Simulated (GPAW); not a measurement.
## A GW chain in GPAW: Sr2TaGaO6 (I4/m)

How does a plane-wave GW calculation on Sr2TaGaO6 (I4/m) run from the first input to the gap?

Program: GPAW 26.7.0. Level of theory: LDA and many-body steps on it, plane waves. Results are calculated unless marked as measured.

This is a report of a sequence of runs, with most program output left out.

### Step 1. The structure

Symmetry: I4/m, No. 87, tetragonal system. The conventional cell has a = 5.575 Å, b = 5.575 Å, c = 7.895 Å, α = 90.00°, β = 90.00°, γ = 90.00°. Sr has 12 O at 2.70 to 2.89 Å nearest. Ta has 6 O at 1.97 to 1.98 Å nearest. Nearest to Ga lie 6 O at 1.97 to 1.98 Å. Nearest to O lie 1 Ga at 1.97 Å and 1 Ta at 1.97 Å and 4 Sr at 2.79 Å. Nearest to O lie 1 Ga at 1.98 Å and 1 Ta at 1.98 Å and 4 Sr at 2.70 to 2.89 Å. Farther neighbours and most contacts between anions are not listed.

The cell and positions come from the Crystallography Open Database and are kept as given unless a step says otherwise. Spin-orbit coupling is left out unless a step names it.

### Step 2. Ground state

This step: GPAW 26.7.0; DFT, LDA, plane waves, PAW.

The ground-state density comes first.

File run.py:

```python
import json
import numpy as np
from gpaw.mpi import world
from ase import Atoms
from gpaw import GPAW, PW, FermiDirac

atoms = Atoms(['Sr', 'Sr', 'Ta', 'Ga', 'O', 'O', 'O', 'O', 'O', 'O'],
    cell=[[-2.7876950000, 2.7876950000, 3.9474500000],
      [2.7876950000, -2.7876950000, 3.9474500000],
      [2.7876950000, 2.7876950000, -3.9474500000]],
    scaled_positions=[[0.7500000000, 0.2500000000, 0.5000000000],
      [0.2500000000, 0.7500000000, 0.5000000000],
      [0.5000000000, 0.5000000000, 0.0000000000],
      [0.0000000000, 0.0000000000, 0.0000000000],
      [0.2499000000, 0.2499000000, 0.0000000000],
      [0.7501000000, 0.7501000000, 0.0000000000],
      [0.2327000000, 0.2671000000, 0.4998000000],
      [0.2671000000, 0.7673000000, 0.0344000000],
      [0.7673000000, 0.7329000000, 0.5002000000],
      [0.7329000000, 0.2327000000, 0.9656000000]],
    pbc=(True, True, True))
calc = GPAW(mode=PW(600),
    xc='LDA',
    kpts={'size': (6, 6, 6), 'gamma': True},
    occupations=FermiDirac(0.001),
    nbands=-11,
    convergence={'density': 1e-6, 'bands': -3},
    maxiter=100,
    txt='gs.txt')
atoms.calc = calc
res = {'energy': atoms.get_potential_energy()}
kpts = calc.get_ibz_k_points()
res['kpts'] = kpts
res['eigenvalues'] = [calc.get_eigenvalues(kpt=k) for k in range(len(kpts))]
res['n_electrons'] = calc.get_number_of_electrons()
calc.write('gs.gpw')

if world.rank == 0:
    with open('result.json', 'w') as f:
        json.dump(res, f, default=lambda x: x.tolist())
```

On the command line:

```console
mpirun -n 4 gpaw python run.py
```

Elapsed: 1.8 min, on 4 MPI ranks of Arm Neoverse V2, shared host; peak memory 1 GiB; 7.2 min of CPU time.

This step gave:

```yaml
total_energy: -82.8096 eV
gap: 3.940 eV
k_of_the_valence_top: 0, 0, 0
k_of_the_conduction_bottom: 0, 0, 0
least_direct_gap: 3.940 eV
```

The gap is direct, at Γ.

### Step 3. Bands along the symmetry lines

The cheap functional maps the bands first; the places of the edges decide which points the dearer methods must see.

File run.py:

```python
import json
import numpy as np
from gpaw.mpi import world
from gpaw import GPAW

path = [[0.000000, 0.000000, 0.000000],
    [0.000000, 0.000000, 0.062500],
    [0.000000, 0.000000, 0.125000],
    [0.000000, 0.000000, 0.187500],
    [0.000000, 0.000000, 0.250000],
    [0.000000, 0.000000, 0.312500],
    [0.000000, 0.000000, 0.375000],
    [0.000000, 0.000000, 0.437500],
    [0.000000, 0.000000, 0.500000],
    [0.031250, 0.031250, 0.468750],
    [0.062500, 0.062500, 0.437500],
    [0.093750, 0.093750, 0.406250],
    [0.125000, 0.125000, 0.375000],
    [0.156250, 0.156250, 0.343750],
    [0.187500, 0.187500, 0.312500],
    [0.218750, 0.218750, 0.281250],
    [0.250000, 0.250000, 0.250000],
    [0.218750, 0.281250, 0.218750],
    [0.187500, 0.312500, 0.187500],
    [0.156250, 0.343750, 0.156250],
    [0.125000, 0.375000, 0.125000],
    [0.093750, 0.406250, 0.093750],
    [0.062500, 0.437500, 0.062500],
    [0.031250, 0.468750, 0.031250],
    [0.000000, 0.500000, 0.000000],
    [0.000000, 0.437500, 0.000000],
    [0.000000, 0.375000, 0.000000],
    [0.000000, 0.312500, 0.000000],
    [0.000000, 0.250000, 0.000000],
    [0.000000, 0.187500, 0.000000],
    [0.000000, 0.125000, 0.000000],
    [0.000000, 0.062500, 0.000000],
    [0.000000, 0.000000, 0.000000],
    [0.062500, 0.062500, -0.062500],
    [0.125000, 0.125000, -0.125000],
    [0.187500, 0.187500, -0.187500],
    [0.250000, 0.250000, -0.250000],
    [0.312500, 0.312500, -0.312500],
    [0.375000, 0.375000, -0.375000],
    [0.437500, 0.437500, -0.437500],
    [0.500000, 0.500000, -0.500000],
    [0.484335, 0.515665, -0.484335],
    [0.468670, 0.531330, -0.468670],
    [0.453005, 0.546995, -0.453005],
    [0.437340, 0.562660, -0.437340],
    [0.421675, 0.578325, -0.421675],
    [0.406010, 0.593990, -0.406010],
    [0.390345, 0.609655, -0.390345],
    [0.374680, 0.625320, -0.374680],
    [-0.374680, 0.374680, 0.374680],
    [-0.327845, 0.327845, 0.327845],
    [-0.281010, 0.281010, 0.281010],
    [-0.234175, 0.234175, 0.234175],
    [-0.187340, 0.187340, 0.187340],
    [-0.140505, 0.140505, 0.140505],
    [-0.093670, 0.093670, 0.093670],
    [-0.046835, 0.046835, 0.046835],
    [0.000000, 0.000000, 0.000000],
    [-0.000000, 0.000000, 0.500000],
    [-0.031170, 0.031170, 0.500000],
    [-0.062340, 0.062340, 0.500000],
    [-0.093510, 0.093510, 0.500000],
    [-0.124680, 0.124680, 0.500000],
    [-0.155850, 0.155850, 0.500000],
    [-0.187020, 0.187020, 0.500000],
    [-0.218190, 0.218190, 0.500000],
    [-0.249360, 0.249360, 0.500000],
    [0.500000, 0.500000, -0.249360],
    [0.500000, 0.500000, -0.280690],
    [0.500000, 0.500000, -0.312020],
    [0.500000, 0.500000, -0.343350],
    [0.500000, 0.500000, -0.374680],
    [0.500000, 0.500000, -0.406010],
    [0.500000, 0.500000, -0.437340],
    [0.500000, 0.500000, -0.468670],
    [0.500000, 0.500000, -0.500000]]
calc = GPAW('gs.gpw').fixed_density(kpts=path,
    symmetry='off',
    nbands=46,
    convergence={'bands': 42},
    txt='bands.txt')
res = {}
kpts = calc.get_ibz_k_points()
res['kpts'] = kpts
res['eigenvalues'] = [calc.get_eigenvalues(kpt=k) for k in range(len(kpts))]
res['n_electrons'] = calc.get_number_of_electrons()

if world.rank == 0:
    with open('result.json', 'w') as f:
        json.dump(res, f, default=lambda x: x.tolist())
```

On the command line:

```console
mpirun -n 4 gpaw python run.py
```

Run time: 4.3 min. Hardware: 4 MPI ranks; peak memory 1.4 GiB; 17 min of CPU time.

Numbers from this step:

```
gap                        : 3.940 eV
k of the valence top       : 0, 0, 0
k of the conduction bottom : 0, 0, 0
least direct gap           : 3.940 eV
```

The gap is 3.940 eV, as in the run before at this level.

Electronic bands along the path, in eV, zero at the top of the highest filled band:

```csv
point,band 33,band 34,band 35,band 36,band 37,band 38,band 39,band 40
Γ,-0.58,-0.09,0.00,0.00,3.94,3.94,3.97,5.07
halfway,-0.90,-0.56,-0.54,-0.03,4.02,4.54,4.56,5.91
X,-1.49,-0.96,-0.96,-0.06,4.11,4.74,5.15,5.48
halfway,-1.14,-1.09,-1.06,-0.19,4.25,4.89,4.97,5.64
P,-1.46,-1.24,-0.55,-0.55,4.58,4.58,4.99,5.93
halfway,-0.97,-0.74,-0.60,-0.56,4.48,4.50,4.78,6.42
N,-0.65,-0.56,-0.52,-0.49,4.33,4.40,4.47,7.14
halfway,-0.56,-0.39,-0.36,-0.20,4.16,4.22,4.26,6.01
Γ,-0.58,-0.09,0.00,0.00,3.94,3.94,3.97,5.07
halfway,-0.88,-0.54,-0.54,-0.07,4.04,4.56,4.56,5.90
M,-1.56,-0.93,-0.93,-0.09,4.13,5.09,5.16,5.16
halfway,-1.38,-1.10,-0.89,-0.14,4.18,5.10,5.12,5.26
S,-1.13,-1.07,-0.79,-0.29,4.29,4.95,5.00,5.70
jump to S0,-1.13,-1.07,-0.79,-0.29,4.29,4.95,5.00,5.70
halfway,-0.62,-0.48,-0.44,-0.25,4.28,4.33,4.41,6.28
Γ,-0.58,-0.09,0.00,0.00,3.94,3.94,3.97,5.07
jump to X,-1.49,-0.96,-0.96,-0.06,4.11,4.74,5.15,5.48
halfway,-1.13,-1.10,-1.00,-0.18,4.24,4.79,5.15,5.55
R,-1.43,-1.24,-0.54,-0.53,4.55,4.58,5.16,5.78
jump to G,-1.43,-1.24,-0.54,-0.53,4.55,4.58,5.16,5.78
halfway,-1.10,-1.09,-1.03,-0.20,4.25,4.97,5.16,5.40
M,-1.56,-0.93,-0.93,-0.09,4.13,5.09,5.16,5.16
```

### Step 4. Empty states on the mesh, 4×4×4 mesh, 209 bands

The sums over transitions need many empty states on a uniform mesh; this step solves for them.

File run.py:

```python
import json
import numpy as np
from gpaw.mpi import world
from gpaw import GPAW

calc = GPAW('gs.gpw').fixed_density(kpts={'size': (4, 4, 4), 'gamma': True},
    nbands=243,
    convergence={'bands': 209},
    txt='nscf.txt')
calc.write('full.gpw', mode='all')
res = {}
kpts = calc.get_ibz_k_points()
res['kpts'] = kpts
res['eigenvalues'] = [calc.get_eigenvalues(kpt=k) for k in range(len(kpts))]
res['n_electrons'] = calc.get_number_of_electrons()

if world.rank == 0:
    with open('result.json', 'w') as f:
        json.dump(res, f, default=lambda x: x.tolist())
```

On the command line:

```console
mpirun -n 4 gpaw python run.py
```

Elapsed: 1.9 min, on 4 MPI ranks; peak memory 1.4 GiB; 7.4 min of CPU time.

Numbers from this step:

| Item | Value |
| --- | --- |
| gap | 3.940 eV |
| k of the valence top | 0, 0, 0 |
| k of the conduction bottom | 0, 0, 0 |
| least direct gap | 3.940 eV |
| k points computed | 14 |
| lowest point of the top converged band, above the valence top | 63.2313 eV |

On this mesh the gap is 3.940 eV.

### Step 5. Screening and self-energy, 4×4×4 mesh, 199 bands, screening to 80 eV

Now the one-shot GW correction: screening in the RPA, then the self-energy of the levels asked for.

This step: G0W0 on LDA, plane waves, PAW.

File run.py:

```python
import json
import numpy as np
from gpaw.mpi import world
from gpaw.response.g0w0 import G0W0

gw = G0W0('full.gpw',
    filename='gw',
    kpts=[0],
    bands=(34, 38),
    ecut=80,
    nbands=199,
    integrate_gamma='WS',
    ppa=True)
gw.calculate()
res = {mode: {k: v for k, v in r.items() if k != 'sigma_eskwn'}
       for mode, r in gw.all_results.items()}

if world.rank == 0:
    with open('result.json', 'w') as f:
        json.dump(res, f, default=lambda x: x.tolist())
```

On the command line:

```console
mpirun -n 4 gpaw python run.py
```

It took 4.7 min on 4 MPI ranks; peak memory 3 GiB; 19 min of CPU time.

Numbers from this step:

```
G0W0 gap on the points computed              : 5.968 eV
least direct G0W0 gap on the computed points : 5.968 eV
Z at the valence top                         : 0.7848
Z at the conduction bottom                   : 0.8315
starting gap on the mesh                     : 3.940 eV
k of the valence top                         : 0, 0, 0
k of the conduction bottom                   : 0, 0, 0
```

The gap on the mesh goes from 3.94 eV to 5.97 eV, a correction of +2.03 eV.

Limits: finite bands, cutoff and mesh; no spin-orbit coupling. v1 is the top filled band, c1 the lowest empty one. Levels before and after the correction, in eV, zero at the valence-band top of each column:

```csv
,conduction bottom,valence top
Kohn-Sham,3.94,0.00
G0W0,5.97,0.00
```

```csv
,level,energy (eV)
Kohn-Sham,Γ v2-v1,0.000
Kohn-Sham,Γ c1-c2,3.940
G0W0,Γ v2-v1,0.000
G0W0,Γ c1-c2,5.968
```

### Step 6. Where the time went

Times are wall times on 4 MPI ranks of Arm Neoverse V2, shared host, good to a factor of about two.

```csv
step,time,share,memory (GiB)
ground state,1.8 min,14 %,1.0
bands along the symmetry lines,4.3 min,34 %,1.4
empty states on the mesh,1.9 min,15 %,1.4
screening and self-energy,4.7 min,37 %,3.0
```

### Step 7. Summary of results

| Property | Result |
| --- | --- |
| LDA gap | 3.94 eV, direct |
| G0W0 gap on the mesh | 5.97 eV |
| GW settings | 4×4×4 mesh, 199 bands, screening to 80 eV, Godby-Needs plasmon pole |
| known limits | not at the basis limit; no spin-orbit coupling |

In words: G0W0 moves the gap on the mesh from 3.94 eV to 5.97 eV (+2.03 eV), with Z of 0.78 and 0.83 at the edges. Only 1 of the mesh's irreducible points was corrected, so a valley elsewhere could overtake. Bands and cutoff are finite, so the gap is not at the basis limit. The miss can reach some tenths of an eV and take either sign; the mesh is an error of its own. These stock PAW sets were not made for GW; the filled d or f shell of Ga and Ta lies in the frozen core, which bears on start and correction. In the G0W0 run levels were corrected at 1 k point alone, so a gap called «on the mesh» is the least over those, and an edge elsewhere would be missed. The many-body steps are scalar-relativistic: spin-orbit coupling is not in them.

[Paths, hosts, dates, memory and timing lines, banners, echoed tables and standing remarks are left out of the program output.]

[Logs are printed without paths, hosts, clocks, repeated set-up lines and the standing remarks that a program may print on its own settings, such as how far it seeks lower states.]

[Runs of the session that timed out or met a known fault of the program may be left out.]

[Hosts, paths, dates, database ids (printed as entryN), source tags and the programs' standing remarks are cut or masked in the printed files.]
